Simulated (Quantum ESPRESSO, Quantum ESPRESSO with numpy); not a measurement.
# TlBr: deformation potentials from strained cells, part 3 of 3

Wanted: volume and shear deformation potentials of TlBr, with elastic constants from the same runs. The cell was relaxed beforehand at this level; its volume lies 11.5 % under that of the starting entry.

Quantum ESPRESSO 7.5; DFT LDA, scalar-relativistic, plane waves, PseudoDojo norm-conserving pseudopotentials.

So far. Step 14 (Ground state of the strained cell: shear along [111] …): The run ends at a pressure of -0.02 GPa.

## Step 15: Strained cell: shear along [111], -1 %

The input, bands.in:

```
&control
  verbosity = 'high'
   calculation = 'bands'
   prefix = 'x'
   outdir = './tmp'
   pseudo_dir = './pseudo'
/
&system
  nbnd = 16
   ibrav = 0
   nat = 2
   ntyp = 2
   ecutwfc = 62.0
   occupations = 'fixed'
/
&electrons
  diago_full_acc = .true.
  diago_thr_init = 1.0d-9
   conv_thr = 1.0d-10
   mixing_beta = 0.7
   electron_maxstep = 100
/
ATOMIC_SPECIES
 Tl    204.3800  Tl.upf
 Br     79.9040  Br.upf
CELL_PARAMETERS angstrom
    -0.064174357    3.176630654    3.176630654
     3.176630654   -0.064174357    3.176630654
     3.176630654    3.176630654   -0.064174357
ATOMIC_POSITIONS crystal
 Tl     0.000000000   0.000000000   0.000000000
 Br     0.500000000   0.500000000   0.500000000
K_POINTS crystal
 8
   0.000000000  0.500000000  0.000000000 1
   0.500000000  0.000000000  0.000000000 1
   0.000000000  0.000000000  0.500000000 1
   0.500000000  0.500000000  0.500000000 1
   0.000000000  0.500000000  0.000000000 1
   0.500000000  0.000000000  0.000000000 1
   0.000000000  0.000000000  0.500000000 1
   0.500000000  0.500000000  0.500000000 1
```

Launch:

```bash
OMP_NUM_THREADS=1 mpirun -n 4 pw.x -nk 4 -in bands.in > bands.out
```

The program printed:

```text
[banner, memory and clock lines left out]
Program PWSCF v.7.5

     Atomic positions and unit cell read from directory:
     ./tmp/x.save/

     Message from routine setup:
     using ibrav=0 with symmetry is DISCOURAGED, use correct ibrav instead

     G-vector sticks info

     bravais-lattice index     =            0
     lattice parameter (alat)  =       8.4903  a.u.
     unit-cell volume          =     445.7486 (a.u.)^3
     number of atoms/cell      =            2
     number of atomic types    =            2
     number of electrons       =        20.00
[...]
k =-0.3431 0.3501 0.3501 (  3688 PWs)   bands (ev):

    -9.2726  -5.1895  -5.1775  -5.1331  -5.0788  -5.0781  -0.9389   3.1220
[...]
k = 0.3501 0.3501-0.3431 (  3688 PWs)   bands (ev):

[...]
k = 0.3572 0.3572 0.3572 (  3654 PWs)   bands (ev):

[...]
[... levels at further points cut ...]
          k = 0.3572 0.3572 0.3572 (  3654 PWs)   bands (ev):

    -9.2553  -5.1846  -5.1846  -5.1395  -5.0747  -5.0747  -0.8273   3.0864
     3.0864   5.0213   6.5100   8.6490   8.6490  13.7605  15.9055  16.0755

     XML data file, pseudopotentials, collected wavefunctions
```

Wall time 1.7 s (4 MPI ranks of Arm Neoverse V2, shared host); peak memory 0.26 GiB; 6.5 s of CPU time.

From the highest filled level of the list; bands 1 to 10 are filled. Levels at the listed points:

```
 k1   k2   k3  band 8 (eV)  band 9 (eV)  band 10 (eV)  band 11 (eV)  band 12 (eV)  band 13 (eV)
  0  0.5    0       -1.989       -1.949             0         1.491         3.674         3.801
0.5    0    0       -1.989       -1.949             0         1.491         3.674         3.801
  0    0  0.5       -1.989       -1.949             0         1.491         3.674         3.801
0.5  0.5  0.5       -2.024       -2.024       -0.0892         1.399         3.538         3.538
  0  0.5    0       -1.989       -1.949             0         1.491         3.674         3.801
0.5    0    0       -1.989       -1.949             0         1.491         3.674         3.801
  0    0  0.5       -1.989       -1.949             0         1.491         3.674         3.801
0.5  0.5  0.5       -2.024       -2.024       -0.0892         1.399         3.538         3.538
```

## Step 16: Deformation potentials

Levels of different cells share no zero. Differences between bands need none; single edges are taken against the potential at the nuclei and a deep semicore band.

This step: DFT LDA, scalar-relativistic, plane waves, PseudoDojo norm-conserving pseudopotentials (Quantum ESPRESSO with numpy post-processing).

This step gave:

| Item | Value |
| --- | --- |
| bulk modulus | 26.5 GPa |
| conduction volume potential | 0.05 eV, from the electrostatic potential at the nuclei |
| valence volume potential | -4.311 eV, from the electrostatic potential at the nuclei |
| C11 | 63.6 GPa |
| C12 | 7.9 GPa |
| C44 | 2.8 GPa |
| Ξu of the L valleys | 3.705 eV, Herring-Vogt Xi_u of that conduction valley |
| effective acoustic potentials | 2.73 eV, electrons, as the scattering model takes them: the volume part, with a shear part where a uniaxial potential or b and d were obtained; below cubic symmetry the r.m.s. over the strain directions that were run, each counted once |
| volume deformation potential of the gap | 4.361 eV, dE_gap/dlnV |
| pressure coefficient of the gap | -164.4 meV/GPa |

Central differences at +-0.01; hydro per unit volume strain; trig: xy = yz = xz; mean over a degenerate set; potential at the nuclei: smooth potential under a Gaussian of 0.2 Å, mean over atoms; neither reference gives absolute potentials. Deformation, by row:

```
strain        band  point  kx (Å⁻¹)  ky (Å⁻¹)  kz (Å⁻¹)  dE/d(strain), from the electrostatic potential at the nuclei (eV)  the same from the deepest semicore band (eV)  lowest branch less the mean (eV)  highest branch less the mean (eV)
 hydro  conduction      L      0.49     -0.49      0.49                                                               0.05                                             -                                 -                                  -
 hydro     valence      L      0.49     -0.49      0.49                                                             -4.311                                             -                                 -                                  -
    zz  conduction      L      0.49     -0.49      0.49                                                               0.05                                          -2.3                                 -                                  -
    zz     valence      L      0.49     -0.49      0.49                                                             -4.319                                        -6.668                                 -                                  -
  trig  conduction      L      0.49     -0.49      0.49                                                              -2.48                                             -                                 -                                  -
  trig  conduction      L     -0.49     -0.49     -0.49                                                                7.4                                             -                                 -                                  -
  trig     valence      L      0.49     -0.49      0.49                                                             -2.202                                             -                                 -                                  -
  trig     valence      L     -0.49     -0.49     -0.49                                                              6.606                                             -                                 -                                  -
```

One per cent more volume, by uniform scaling, moves the gap of 1.49 eV by +44 meV.

## Step 17: Results

| Item | Value |
| --- | --- |
| bulk modulus | 26.5 GPa |
| conduction volume potential | 0.05 eV, from the electrostatic potential at the nuclei |
| valence volume potential | -4.311 eV, from the electrostatic potential at the nuclei |
| C11 | 63.6 GPa |
| C12 | 7.9 GPa |
| C44 | 2.8 GPa |
| Ξu of the L valleys | 3.705 eV, Herring-Vogt Xi_u of that conduction valley |
| effective acoustic potentials | 2.73 eV, electrons, as the scattering model takes them: the volume part, with a shear part where a uniaxial potential or b and d were obtained; below cubic symmetry the r.m.s. over the strain directions that were run, each counted once |
| volume deformation potential of the gap | 4.361 eV, dE_gap/dlnV |
| pressure coefficient of the gap | -164.4 meV/GPa |

The gap changes by 4.36 eV per unit of uniform volume strain, and by -164 meV per GPa of hydrostatic pressure. Uniform shrinking of the cell narrows the gap. A shear along [111] splits the equivalent conduction valleys, which repopulates them and changes the conductivity mass. Differences between bands need no reference. Shifts of a single edge depend on the reference, and neither one used here is absolute. Spin–orbit coupling is left out, which can shift and split bands of the heavier elements.

[Launcher and loader lines and one remark on files are left out of these logs.]

[Logs are printed without paths, hosts, clocks, repeated set-up lines and the standing remarks that a program may print on its own settings, such as how far it seeks lower states.]

[Hosts, paths, dates, database ids (printed as entryN), source tags and the programs' standing remarks are cut or masked in the printed files.]
